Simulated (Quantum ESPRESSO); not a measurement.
# LiVS2: parallel and opposed starts

Aim: find out which collinear order of LiVS2 costs least.

Main program and level: Quantum ESPRESSO 7.5; PBEsol; plane waves with GBRV 1.5 PBEsol potentials, no spin-orbit coupling.

## (1) The starting structure

It takes space group P-3m1 (No. 164, trigonal). Conventional cell: a = 3.380 Å, b = 3.380 Å, c = 6.138 Å, α = 90.00°, β = 90.00°, γ = 120.00°. Nearest to Li lie 6 S at 2.54 Å. Nearest to V lie 6 S at 2.43 Å. Nearest to S lie 3 V at 2.43 Å and 3 Li at 2.54 Å. Farther neighbours and most contacts between anions are not listed.

The cell comes from the Crystallography Open Database.

## (2) Run 1 (ferro +)

The signs are those of the starting moments on the seeded atoms, the atoms that are given a moment.

ASE passes magmoms on as starting_magnetization. pw.x reads values of 1 or more as Bohr magnetons; where all are smaller, it reads them as fractions of the valence charge.

The input, pw.py:

```python
from ase import Atoms
from ase.calculators.espresso import Espresso, EspressoProfile

atoms = Atoms(['Li', 'V', 'S', 'S'],
    cell=[[3.3803, 0.0, 0.0],
         [-1.69015, 2.92742567, 0.0],
         [0.0, 0.0, 6.1381]],
    scaled_positions=[[0.0, 0.0, 0.5],
         [0.0, 0.0, 0.0],
         [0.33333333, 0.66666667, 0.235],
         [0.66666667, 0.33333333, 0.765]],
    pbc=True,
    magmoms=[0.0, 2.0, 0.0, 0.0])
input_data = {
    'control': {'calculation': 'scf', 'prefix': 'pwscf', 'outdir': './tmp', 'disk_io': 'nowf'},
    'system': {'ecutwfc': 40.0, 'ecutrho': 280.0, 'nbnd': 23, 'occupations': 'smearing', 'smearing': 'fd', 'degauss': 0.00367493, 'nspin': 2},
    'electrons': {'conv_thr': 8e-09, 'electron_maxstep': 150, 'mixing_beta': 0.3},
}
atoms.calc = Espresso(
    profile=EspressoProfile(command='mpirun -n 2 pw.x -nk 2', pseudo_dir='pseudo'),
    pseudopotentials={'Li': 'li_pbesol_v1.4.uspp.F.UPF', 'V': 'v_pbesol_v1.4.uspp.F.UPF', 'S': 's_pbesol_v1.4.uspp.F.UPF'},
    input_data=input_data,
    kpts=(8, 8, 4),
    koffset=(0, 0, 0))
atoms.get_potential_energy()
energy = atoms.calc.results['free_energy']
print(f'free energy: {energy:.6f} eV')
print('site moments (muB):', atoms.get_magnetic_moments().round(3))
```

The input, espresso.pwi:

```
&CONTROL
   calculation      = 'scf'
   outdir           = './tmp'
   prefix           = 'pwscf'
   disk_io          = 'nowf'
   pseudo_dir       = 'pseudo'
/
&SYSTEM
   nbnd             = 23
   ecutwfc          = 40.0
   ecutrho          = 280.0
   occupations      = 'smearing'
   degauss          = 0.00367493
   smearing         = 'fd'
   nspin            = 2
   starting_magnetization(1) = 0.0
   starting_magnetization(2) = 2.0
   starting_magnetization(3) = 0.0
   ntyp             = 3
   nat              = 4
   ibrav            = 0
/
&ELECTRONS
   electron_maxstep = 150
   conv_thr         = 8e-09
   mixing_beta      = 0.3
/
&IONS
/
&CELL
/
&FCP
/
&RISM
/
ATOMIC_SPECIES
Li  6.94 li_pbesol_v1.4.uspp.F.UPF
V  50.9415 v_pbesol_v1.4.uspp.F.UPF
S  32.06 s_pbesol_v1.4.uspp.F.UPF

K_POINTS automatic
8 8 4  0 0 0

CELL_PARAMETERS angstrom
3.38030000000000 0.00000000000000 0.00000000000000
-1.69015000000000 2.92742567000000 0.00000000000000
0.00000000000000 0.00000000000000 6.13810000000000

ATOMIC_POSITIONS angstrom
Li  0.0000000000 0.0000000000 3.0690500000  
V  0.0000000000 0.0000000000 0.0000000000  
S  -0.0000000169 1.9516171231 1.4424535000  
S  1.6901500169 0.9758085469 4.6956465000
```

Command:

```console
> OMP_NUM_THREADS=1 python3 pw.py > pw.log
```

The program printed:

```text
free energy: -2825.979527 eV
site moments (muB): [ 0.005  1.293 -0.005 -0.005]

--- espresso.pwo ---
Program PWSCF v.7.5 starts

Warning: card &CELL ignored
Warning: card &FCP ignored
Warning: card &RISM ignored

     Message from routine setup:
     using ibrav=0 with symmetry is DISCOURAGED, use correct ibrav instead

     K-points division:     npool     =       2
     Subspace diagonalization in iterative solution of the eigenvalue problem:

     G-vector sticks info
     --------------------
     sticks:   dense  smooth     PW     G-vecs:    dense   smooth      PW
     Sum         793     451    139                32353    14009    2359

     Using Slab Decomposition

     bravais-lattice index     =            0
     lattice parameter (alat)  =       6.3878  a.u.
     unit-cell volume          =     409.8941 (a.u.)^3
     number of atoms/cell      =            4
     number of atomic types    =            3
     number of electrons       =        28.00
     number of Kohn-Sham states=           23
     kinetic-energy cutoff     =      40.0000  Ry
     charge density cutoff     =     280.0000  Ry
     scf convergence threshold =      8.0E-09
     mixing beta               =       0.3000
     number of iterations used =            8  plain     mixing
     Exchange-correlation= SLA  PW   PSX  PSC
                           (   1   4  10   8   0   0   0)

     celldm(1)=   6.387841  celldm(2)=   0.000000  celldm(3)=   0.000000
     celldm(4)=   0.000000  celldm(5)=   0.000000  celldm(6)=   0.000000

     crystal axes: (cart. coord. in units of alat)
               a(1) = (   1.000000   0.000000   0.000000 )
               a(2) = (  -0.500000   0.866025   0.000000 )
               a(3) = (   0.000000   0.000000   1.815845 )

     reciprocal axes: (cart. coord. in units 2 pi/alat)
               b(1) = (  1.000000  0.577350 -0.000000 )
               b(2) = (  0.000000  1.154701  0.000000 )
               b(3) = (  0.000000 -0.000000  0.550708 )

     PseudoPot. # 1 for Li read from file:
     li_pbesol_v1.4.uspp.F.UPF
     Pseudo is Ultrasoft, Zval =  3.0
     Generated by new atomic code, or converted to UPF format
     Using radial grid of  751 points,  5 beta functions with:
                l(1) =   0
                l(2) =   0
                l(3) =   0
                l(4) =   1
                l(5) =   1
     Q(r) pseudized with 10 coefficients,  rinner =    1.150   1.150   1.150

     PseudoPot. # 2 for V  read from file:
     v_pbesol_v1.4.uspp.F.UPF
     Pseudo is Ultrasoft + core correction, Zval = 13.0
     Generated by new atomic code, or converted to UPF format
     Using radial grid of  853 points,  6 beta functions with:
                l(1) =   0
                l(2) =   0
                l(3) =   1
                l(4) =   1
                l(5) =   2
                l(6) =   2
     Q(r) pseudized with  8 coefficients,  rinner =    1.100   1.100   1.100
                                                       1.100   1.100

     PseudoPot. # 3 for S  read from file:
     s_pbesol_v1.4.uspp.F.UPF
     Pseudo is Ultrasoft + core correction, Zval =  6.0
     Generated by new atomic code, or converted to UPF format
     Using radial grid of  907 points,  6 beta functions with:
                l(1) =   0
                l(2) =   0
                l(3) =   1
                l(4) =   1
                l(5) =   2
                l(6) =   2
     Q(r) pseudized with  8 coefficients,  rinner =    1.300   1.300   1.300
                                                       1.300   1.300

     atomic species   valence    mass     pseudopotential
     Li                3.00     6.94000     Li( 1.00)
     V                13.00    50.94150     V ( 1.00)
     S                 6.00    32.06000     S ( 1.00)

     Starting magnetic structure
     atomic species   magnetization
     Li              0.000
     V               0.154
     S               0.000

     12 Sym. Ops., with inversion, found

   Cartesian axes

     site n.     atom                  positions (alat units)
         1        Li     tau(   1) = (   0.0000000   0.0000000   0.9079224  )
         2        V      tau(   2) = (   0.0000000   0.0000000   0.0000000  )
         3        S      tau(   3) = (  -0.0000000   0.5773503   0.4267235  )
         4        S      tau(   4) = (   0.5000000   0.2886751   1.3891212  )

     number of k points=    35  Fermi-Dirac smearing, width (Ry)=  0.0037
                       cart. coord. in units 2pi/alat
        k(    1) = (   0.0000000   0.0000000   0.0000000), wk =   0.0039062
        k(    2) = (   0.0000000   0.0000000   0.1376770), wk =   0.0078125
        k(    3) = (   0.0000000   0.0000000  -0.2753539), wk =   0.0039062
        k(    4) = (   0.0000000   0.1443376   0.0000000), wk =   0.0234375
        k(    5) = (   0.0000000   0.1443376   0.1376770), wk =   0.0234375
        [... 30 further k-points ...]

     Dense  grid:    32353 G-vectors     FFT dimensions: (  36,  36,  64)

     Smooth grid:    14009 G-vectors     FFT dimensions: (  25,  25,  48)

     Check: negative core charge=   -0.000001
     Generating pointlists ...
     new r_m :   0.3100 (alat units)  1.9804 (a.u.) for type    1
     new r_m :   0.2961 (alat units)  1.8917 (a.u.) for type    2
     new r_m :   0.2961 (alat units)  1.8917 (a.u.) for type    3

     Initial potential from superposition of free atoms

     starting charge      27.5480, renormalised to      28.0000

     negative rho (up, down):  5.615E-04 4.100E-04
     Starting wfcs are   23 randomized atomic wfcs

     Self-consistent Calculation

     iteration #  1     ecut=    40.00 Ry     beta= 0.30
     Davidson diagonalization with overlap
     ethr =  1.00E-02,  avg # of iterations =  5.6

     negative rho (up, down):  6.091E-04 6.070E-04

     total energy              =    -207.17223473 Ry
     estimated scf accuracy    <       1.68183660 Ry

     total magnetization       =     0.87 Bohr mag/cell
     absolute magnetization    =     0.93 Bohr mag/cell

     iteration #  2     ecut=    40.00 Ry     beta= 0.30
     Davidson diagonalization with overlap
     ethr =  6.01E-03,  avg # of iterations =  2.2

     negative rho (up, down):  4.476E-04 5.810E-04

     total energy              =    -207.14272988 Ry
     estimated scf accuracy    <       4.37347644 Ry

     total magnetization       =     1.68 Bohr mag/cell
     absolute magnetization    =     1.97 Bohr mag/cell

     iteration #  3     ecut=    40.00 Ry     beta= 0.30
     Davidson diagonalization with overlap
     ethr =  6.01E-03,  avg # of iterations =  1.2

     negative rho (up, down):  4.095E-04 6.495E-04

     total energy              =    -207.70500693 Ry
     estimated scf accuracy    <       0.19181949 Ry

     total magnetization       =     1.18 Bohr mag/cell
     absolute magnetization    =     1.26 Bohr mag/cell

     [... further iterations left out ...]

     iteration # 15     ecut=    40.00 Ry     beta= 0.30
     Davidson diagonalization with overlap
     ethr =  3.85E-09,  avg # of iterations =  1.0

     negative rho (up, down):  1.441E-04 9.567E-04

     total energy              =    -207.70566920 Ry
     estimated scf accuracy    <       0.00000064 Ry

     total magnetization       =     1.54 Bohr mag/cell
     absolute magnetization    =     1.63 Bohr mag/cell

     iteration # 16     ecut=    40.00 Ry     beta= 0.30
     Davidson diagonalization with overlap
     ethr =  2.28E-09,  avg # of iterations =  2.9

     negative rho (up, down):  1.462E-04 9.549E-04

     total energy              =    -207.70568153 Ry
     estimated scf accuracy    <       0.00000013 Ry

     total magnetization       =     1.57 Bohr mag/cell
     absolute magnetization    =     1.66 Bohr mag/cell

     iteration # 17     ecut=    40.00 Ry     beta= 0.30
     Davidson diagonalization with overlap
     ethr =  4.72E-10,  avg # of iterations =  2.3

     negative rho (up, down):  1.464E-04 9.547E-04

     total energy              =    -207.70568237 Ry
     estimated scf accuracy    <       0.00000003 Ry

     total magnetization       =     1.56 Bohr mag/cell
     absolute magnetization    =     1.65 Bohr mag/cell

     iteration # 18     ecut=    40.00 Ry     beta= 0.30
     Davidson diagonalization with overlap
     ethr =  1.03E-10,  avg # of iterations =  2.1

     negative rho (up, down):  1.466E-04 9.545E-04

     Magnetic moment per site  (integrated on atomic sphere of radius R)
     atom   1 (R=0.310)  charge=  2.3784  magn=  0.0050
     atom   2 (R=0.296)  charge= 10.7987  magn=  1.2926
     atom   3 (R=0.296)  charge=  4.2084  magn= -0.0052
     atom   4 (R=0.296)  charge=  4.2084  magn= -0.0052

     End of self-consistent calculation

     [... lines left out ...]
     the Fermi energy is     9.0282 ev

!    total energy              =    -207.70568239 Ry
     estimated scf accuracy    <          1.9E-09 Ry
     smearing contrib. (-TS)   =      -0.00261353 Ry
     internal energy E=F+TS    =    -207.70306886 Ry

     The total energy is F=E-TS. E is the sum of the following terms:
     one-electron contribution =    -105.63147598 Ry
     hartree contribution      =      61.63513631 Ry
     xc contribution           =     -39.62058097 Ry
     ewald contribution        =    -124.08614822 Ry

     total magnetization       =     1.56 Bohr mag/cell
     absolute magnetization    =     1.65 Bohr mag/cell

     convergence has been achieved in  18 iterations

=------------------------------------------------------------------------------=
   JOB DONE.
=------------------------------------------------------------------------------=
```

It took 33 s on 2 MPI ranks of Arm Neoverse V2, shared host; peak memory 0.38 GiB.

Spin moment in the atom's sphere by atom:

```csv
atom,spin moment in the atom's sphere (μB)
Li1,0.01
V2,1.29
S3,-0.01
S4,-0.01
```

This step gave:

| Quantity | Value |
| --- | --- |
| smearing term TS | 0.03556 eV |
| magnetization | 1.562 μB |
| absolute magnetization | 1.65 μB |
| final state | ferromagnetic |

(Continued in part 2 of 2.)

[Logs and program files are shortened in this print: banners, set-up blocks, solver, clock and traceback lines can be left out without a mark of their own.]

[Logs are printed without paths, hosts, clocks, repeated set-up lines and the standing remarks that a program may print on its own settings, such as how far it seeks lower states.]

[Hosts, paths, dates, database ids (printed as entryN), source tags and the programs' standing remarks are cut or masked in the printed files.]

[Where a cell is said to come from a database of computed structures, the database is the Materials Project.]
